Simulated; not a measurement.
Computed results, one entry a study.

## Lattice dynamics of Lu2Ti2O7 (Fd-3m)

The structure is cubic, space group Fd-3m (No. 227). The conventional cell has a = 9.964 Å, b = 9.964 Å, c = 9.964 Å, α = 90.00°, β = 90.00°, γ = 90.00°. Nearest to Lu lie 8 O at 2.16 to 2.43 Å. Nearest to Ti lie 6 O at 1.94 Å. O has 4 Lu at 2.16 Å nearest. Nearest to O lie 2 Ti at 1.94 Å and 2 Lu at 2.43 Å. Farther neighbours and most contacts between anions are not listed.

```
method                                                  : DFT PBEsol, scalar-relativistic, plane waves, PAW; PAW set soft_1
program                                                 : unnamed code
settings of one run                                     : cutoff 420 eV, 4×4×4 k-mesh, 2×2×2 q-mesh, fixed occupations, PAW set soft 1
cost                                                    : 4 runs, 74 s in all on 1 × NVIDIA GB200 with 16 threads of Arm Neoverse V2, shared host (the runs of this entry)
notes                                                   : The program’s warnings: phonon interpolation lacks quadrupole term and vibrations at or below zero. The program warns that the interpolation holds no quadrupole term, so branches close to Γ can be off in this crystal. Spin-orbit coupling is left out, which can matter for the heavy elements here. The PAW files were made for PBE and serve the other functionals too. These are harmonic frequencies at zero temperature: anharmonic shifts, linewidths and thermal expansion are left out.
space group after relaxation (within 0.01 Å)            : Fd-3m
volume per atom                                         : 11.2 Å³
gap on the k-mesh                                       : 2.58 eV
highest optical mode at the zone centre (no LO-TO term) : 787 cm⁻¹
top of the zone-centre spectrum with the field          : 787 cm⁻¹
lowest optical zone-centre mode                         : -29.2 cm⁻¹
mean high-frequency dielectric constant                 : 6.10
largest Born charge (third of the trace)                : 6.68 e
lowest mode on the q mesh (acoustic modes at Γ apart)   : -29.2 cm⁻¹
highest frequency on the path or at a solved wavevector : 815 cm⁻¹
imaginary modes on the 2×2×2 q mesh                     : yes
```

Modes are clearly imaginary (beyond 10i cm⁻¹) at 3 of the 3 irreducible wavevectors, most at Γ (29.2i cm⁻¹), so this structure is not a minimum of the energy. Without the field, the optical modes at Γ span -29 to 787 cm⁻¹ (negative means imaginary).

[Logs are printed without paths, hosts, clocks, repeated set-up lines and the standing remarks that a program may print on its own settings, such as how far it seeks lower states.]

[Hosts, paths, dates, database ids (printed as entryN), source tags and the programs' standing remarks are cut or masked in the printed files.]
